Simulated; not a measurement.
# CaO (Fm-3m): Pb_Ca, q = +1, part 2 of 2

How does the lattice of CaO (Fm-3m) respond to Pb_Ca at charge +1, and which states lie at the filling edge? The model is a cell of 54 host atoms with 1 Ca taken out and 1 Pb put in.

Plane-wave PAW DFT, r2SCAN; relaxation and single points of a defect supercell at fixed charge in a uniform background.

So far: The starting structure; Relaxing the atoms, r2SCAN.

### Step 3. Single point

Level of this step: plane-wave PAW DFT, r2SCAN; single point of a charged defect supercell on the structure relaxed with r2SCAN; PAW set soft_1.

Defect states can disperse in a cell of this size, so the energy is taken again at a 2×2×2 shifted mesh, on the relaxed structure. This run also reports how far each state near the gap is spread, and the spin density at the nuclei.

The sampling is now a 2×2×2 shifted mesh.

The input, qp1_M1.point/input.yaml:

```yaml
crystal:
  checkpoint: "../qp1_M1.relax.run"
  host: checkpoint
total_charge: 1
basis:
  ecutwfc: 500
  xc_grid: 2
hamiltonian:
  xc: r2scan
  pseudopotentials: { kind: paw, paw: { folder: soft_1 } }
kpoints:
  mp_grid: { grid: [2, 2, 2], shift: [0.5, 0.5, 0.5] }
magnetization:
  spin_polarized: true
  initial_magnetization: 1
  spin_locking: { lock_magnetization: hard }
scf:
  occupations: { method: fermi_dirac, width: 0.01 }
  max_iter: 60
output:
  forces: true
  eigenvalues: true
  charged_corrections:
    epsilon: 3.85
    static_epsilon: 16.67
    defect_position: [0.666667, 0.666667, 0.333333]
  eigenstates: { localisation: true }
  populations: true
  efg: {}
checkpoint:
  read: "../qp1_M1.relax.run"
  write: "../qp1_M1.point.run"
  compress: false
  write_wavefunctions: false
  write_every: 100000
```

The run is started by

```
$ dft run input.yaml --threads 4 --pin off --max-ram 7536MiB --backend cpu --events-out ev --progress --plain --runs-dir out
```

Numbers of over 12 decimals in the logs are rounded to 6 here.

Log:

```text
[...]
crystal.checkpoint: the structure is that of <dir>, a `relax` run, at its step 4: its result, under r2scan at a charge of 1 e; 54 atoms read, 0 with a starting moment; crystal.structure_sha256 for this input is
Pb: output.efg is read without spin–orbit coupling, which moves field gradients at and beside such atoms by some per cent and up to a factor of two; PAW files take it under magnetization.noncollinear and magnetization.spin_orbit
[...]
Crystal: 54 atoms, lattice volume = 744.345 Å³
Basis set: ecut = 500 eV, 18883 PW (Γ), exchange–correlation on 150×150×150 points (8 copies of the dense FFT grid, shifted against one another)
Bands: 272, of which v1, the nominal top of the filled ones, is band 218 counted from 1 (217 counted from 0)
Symmetry: 1 space group operations
[...]
k-points: 4 of 8 (time reversal used)
[...]
Stability of the state it starts from, as read at its close in the collinear treatment: not read, because the mixer in use, unlike msr1, does not test its closes by its own steps (another_mixer); its run was given moments
Starting moments: Σ|m| = 1 μB on 54 of 54 sites; this step starts from the density that it was given
[...]
SCF iter   8: F=-74746.058777 eV  HF=-74746.058777 eV  |F-HF|=3.22e-9  |Δ(HF+E_count)|=   3.35e-9  Δρ=6.82e-7 (↑6.82e-7 ↓6.74e-7)  dr2=8.24e-9  dr2_τ=2.13e-10  dr2_m=3.32e-10  M=1.000 μB ∫|m|=1.263 μB  ethr=1.33e-11  ⟨swp⟩=3.0  Hψ=4588  notcnv=0
SCF 1 converged in 8 iterations: F = -74746.058777 eV  dr2 = 8.24e-9
[...]
this state was not tested for a lower state beside it, because the mixer in use, unlike msr1, does not test its closes by its own steps (another_mixer; see scf.mixing.algorithm and scf.lower_state_search)
SCF converged after 8 iterations
Magnetization: 1.0000 μB (218.0000 up, 217.0000 down)
Absolute magnetization: 1.1886 μB (∫|ρ↑−ρ↓|, with the PAW one-centre terms)
[...]
Per-site moments (μB) at R_I (Å): [(0.00331681, 0.982784), (0.00170966, 0.980965), (-5.155979201027899e-5, 0.989665), [... 51 left out ...]
Free energy (F): -74746.058777 eV
[...]
Internal energy: -74746.058777 eV  (E = F + TS)
E sigma→0 (E₀):  -74746.058777 eV
Fermi energy:    9.008560 (↑ 10.451154, ↓ 8.402722) eV
[...]
--- Forces (eV/Å), atoms counted from 1 ---
  atom   1  Ca     0.00826150     0.01026672     0.00486567
  atom   2  O     -0.00499856    -0.00458166     0.00225511
  [... 25 atoms left out ...]
  atom  28  O      0.00380742     0.00817959    -0.01937532
  [... 3 atoms left out ...]
  atom  32  O      0.00754726    -0.02107216     0.00880566
  atom  33  Ca     0.00040484     0.00326392     0.00324016
  atom  34  O      0.02115201    -0.00888643    -0.00451420
  atom  35  Ca    -0.00611948    -0.00062258     0.00809083
  [... 8 atoms left out ...]
  atom  44  O     -0.02114007     0.00816477     0.00538181
  [... 1 atom left out ...]
  atom  46  O     -0.00839522     0.02167404    -0.00690899
  atom  47  Ca    -0.00133070    -0.00663608     0.00758949
  [... 2 atoms left out ...]
  atom  50  O     -0.00419827    -0.00822596     0.02162870
  atom  51  Pb    -0.00069512    -0.00014957     0.00061268
  [... 3 atoms left out ...]
  max |Σ_I F_I| component: 6.14e-2 eV/Å
--- PAW observables at the nuclei: V_zz in 10²¹ V/m², potentials from the cell's mean, atoms counted from 1 ---
  [... 54 lines on atoms farther from the defect left out ...]
  atom  28  O  V_zz =    +5.239051   η = 0.0005   by run symmetry: allowed
            electrostatic potential = -624.591564 V   contact ρ = 2156.296344 e/Å³   contact ρ_s (e/Å³): all electrons +0.514726, valence +0.714700
  [... 6 lines on atoms farther from the defect left out ...]
  atom  32  O  V_zz =    +5.240200   η = 0.0007   by run symmetry: allowed
[...]
atom  33  Ca V_zz =    -0.519113   η = 0.2770   by run symmetry: allowed
[...]
atom  34  O  V_zz =    +5.242433   η = 0.0006   by run symmetry: allowed
[...]
atom  35  Ca V_zz =    -0.533477   η = 0.2414   by run symmetry: allowed
[...]
atom  44  O  V_zz =    +5.239627   η = 0.0007   by run symmetry: allowed
[...]
atom  46  O  V_zz =    +5.243283   η = 0.0007   by run symmetry: allowed
[...]
atom  47  Ca V_zz =    -0.542488   η = 0.2366   by run symmetry: allowed
[...]
atom  50  O  V_zz =    +5.237932   η = 0.0008   by run symmetry: allowed
[...]
atom  51  Pb V_zz =    -0.033118   η = 0.6584   by run symmetry: allowed
[...]
--- Charged-cell corrections in eV (Makov–Payne, q = +1.000 e, ε = 3.850 of the electrons, 16.670 with the ions) ---
[...]
E_corr1          = +0.595995  (monopole, q²α_M/2εL)
  F Makov-Payne    = n/a  (the rows are of the electrons' constant alone; dft place-levels tells what screens the charge)
[...]
--- Band table (eV; the first three rows and the last of 8) ---
[...]
[... further k-points left out ...]
--- Löwdin populations: 54 sites ---
  site symbol       q [e]    m [muB]
     0     Ca      8.3300     0.0015
     1      O      7.3634     0.0018
  [... 25 atoms left out ...]
    27      O      7.1968     0.1249
  [... 3 atoms left out ...]
    31      O      7.1968     0.1248
    32     Ca      8.3275     0.0000
    33      O      7.1967     0.1249
    34     Ca      8.3274     0.0000
  [... 8 atoms left out ...]
    43      O      7.1968     0.1249
  [... 1 atom left out ...]
    45      O      7.1967     0.1248
    46     Ca      8.3275     0.0000
  [... 2 atoms left out ...]
    49      O      7.1968     0.1247
    50     Pb     13.0872     0.2160
  [... 3 atoms left out ...]
  spilling = 0.017273 (of n_electrons = 435.000000)
```

It took 4 min on 4 threads of Arm Neoverse V1, shared host; peak memory 5.4 GiB.

Under r2SCAN at a 2×2×2 shifted mesh the largest force component on this structure is 0.02 eV/Å.

From eigenstates.tsv, first k-point; energies on the run's zero. The participation number counts the atoms that a state is spread over, of 54; bands count from 0.

| spin | band | energy (eV) | occupation | participation | largest share on | share |
| --- | --- | --- | --- | --- | --- | --- |
| down | 211 | 7.265 | 1.00 | 19.0 | O16 | 0.08 |
| down | 212 | 7.265 | 1.00 | 20.0 | O52 | 0.09 |
| down | 213 | 7.265 | 1.00 | 20.2 | O26 | 0.09 |
| down | 214 | 7.383 | 1.00 | 24.3 | O8 | 0.06 |
| down | 215 | 7.535 | 1.00 | 25.8 | O26 | 0.05 |
| down | 216 | 7.535 | 1.00 | 25.8 | O52 | 0.05 |
| down | 217 | 9.264 | 0.00 | 8.0 | Pb51 | 0.24 |
| down | 218 | 12.394 | 0.00 | 45.2 | Ca5 | 0.03 |
| down | 219 | 12.410 | 0.00 | 44.8 | Ca37 | 0.03 |
| down | 220 | 12.410 | 0.00 | 44.8 | Ca3 | 0.03 |
| down | 221 | 12.855 | 0.00 | 43.4 | Ca1 | 0.03 |
| up | 212 | 7.257 | 1.00 | 19.5 | O26 | 0.09 |
| up | 213 | 7.258 | 1.00 | 18.7 | O30 | 0.08 |
| up | 214 | 7.370 | 1.00 | 23.4 | O8 | 0.06 |
| up | 215 | 7.520 | 1.00 | 24.3 | O26 | 0.06 |
| up | 216 | 7.520 | 1.00 | 24.3 | O52 | 0.06 |
| up | 217 | 8.692 | 1.00 | 8.0 | Pb51 | 0.23 |
| up | 218 | 12.386 | 0.00 | 45.5 | Ca5 | 0.03 |
| up | 219 | 12.407 | 0.00 | 44.9 | Ca37 | 0.03 |
| up | 220 | 12.407 | 0.00 | 44.9 | Ca7 | 0.03 |
| up | 221 | 12.837 | 0.00 | 43.5 | Ca1 | 0.03 |
| up | 222 | 12.874 | 0.00 | 43.1 | Ca7 | 0.04 |

Under r2SCAN at the first k-point of a 2×2×2 shifted mesh, the highest filled state is spin up, spread over 8 of 54 atoms, and the lowest empty one, 0.57 eV above it, is spin down, spread over 8 of 54 atoms.

Löwdin populations of the atoms near the centre, and their excess over far atoms of the same element, which can also hold differences between inequivalent host sites (the log counts sites from 0):

| atom | distance from the centre (Å) | electrons | excess |
| --- | --- | --- | --- |
| Pb51 | 0.01 | 13.087 | - |
| O28 | 2.40 | 7.197 | -0.166 |
| O34 | 2.41 | 7.197 | -0.167 |
| O46 | 2.41 | 7.197 | -0.166 |
| O32 | 2.41 | 7.197 | -0.166 |
| O44 | 2.41 | 7.197 | -0.166 |
| O50 | 2.41 | 7.197 | -0.166 |
| Ca35 | 3.41 | 8.327 | -0.006 |

The largest moments in the atoms' spheres: Pb51 0.15, O28 0.12, O34 0.12, O44 0.12, O32 0.12, O46 0.12 μB.

Contact couplings A = (2/3) μ0 ge μB gN μN ρs / (2S h), for each element's most abundant magnetic isotope:

| atom | isotope | distance from the centre (Å) | contact spin density (e/Å³) | A (MHz) |
| --- | --- | --- | --- | --- |
| Pb51 | 207Pb | 0.01 | 239 | 33649.1 |
| O28 | 17O | 2.40 | 0.515 | -46.2 |
| O34 | 17O | 2.41 | 0.515 | -46.2 |
| O44 | 17O | 2.41 | 0.514 | -46.2 |
| O32 | 17O | 2.41 | 0.514 | -46.2 |
| O46 | 17O | 2.41 | 0.514 | -46.2 |
| O50 | 17O | 2.41 | 0.514 | -46.2 |
| Ca23 | 43Ca | 4.81 | 0.0774 | -3.5 |
| Ca7 | 43Ca | 4.81 | 0.0774 | -3.5 |
| Ca19 | 43Ca | 4.81 | 0.0773 | -3.5 |

From the caveats of place-levels on the r2SCAN run of this state at a 2×2×2 shifted mesh, each cut to its opening words:

- charge +1 (1 μB): it parts from the run at its places by a charge that spreads by about 1.5 Å along one vector (1.4 Å or more is wide), by its potential at epsilon 3.85, taken [...]
- charge +1 (1 μB): its alignment with the host at atomic sites is doubtful: the cell is too small to show whether the defect's potential has decayed: take a larger one
- charge +1 (1 μB): flagged: stability check not made

### Step 4. What came out

```json
{
  "charge": "+1",
  "total moment": "1.00 μB, locked in the input",
  "energy gained in the first finished relaxation of this state as set up": "0.73 eV, from the randomly displaced start",
  "largest displacement from the ideal sites": "0.03 Å",
  "neighbours of Pb51": "O 2.41, O 2.41, O 2.41, O 2.41, O 2.41, O 2.41 Å",
  "correction by place-levels, image charge and alignment (r2SCAN)": "0.35 eV",
  "move of Pb51 off its site": "0.00 Å",
  "highest filled state at the first k-point": "spin up, spread over 8 of 54 atoms",
  "lowest empty state at the first k-point": "0.57 eV above it, spin down, spread over 8 of 54 atoms",
  "largest moment in an atom's sphere": "0.15 μB on Pb51",
  "largest contact hyperfine coupling": "33649 MHz (207Pb, Pb51)"
}
```

**Reading.** At charge +1 the cell relaxes by 0.73 eV from its start (a figure that depends in part on that start) in its first finished relaxation; after the last one (r2SCAN) atoms stand up to 0.03 Å from the ideal sites; at the first k-point the highest filled state is spread over 8 of 54 atoms and the lowest empty one lies 0.57 eV above it. place-levels (r2SCAN) holds charge +1 at 1 μB, and puts (+1/0) at 1.18 eV above the valence top, with a gap of 4.20 eV. The energy fell by 0.727 eV from the randomly displaced start; against the sites as typed, Ca53 ends farthest off, by 0.03 Å, once the mean shift is taken out. Against a neutral run at the same places, place-levels reads the difference in charge as wide (1.47 Å where it is widest against the cell, wide from 1.44 Å); the carrier so read can be that of either run. Keep in mind: r2SCAN makes the gap too small and tends to spread out bound carriers; spin–orbit coupling, which can matter with heavy atoms, is left out.

[Logs are printed without paths, hosts, clocks, repeated set-up lines and the standing remarks that a program may print on its own settings, such as how far it seeks lower states.]

[Hosts, paths, dates, database ids (printed as entryN), source tags and the programs' standing remarks are cut or masked in the printed files.]

[A defect's name tells the site on which it was built; relaxed atoms can leave that site.]

[For some hosts the program warned that the k-mesh of the response run may be too coarse for force constants and the static dielectric constant; such warnings are not shown here.]
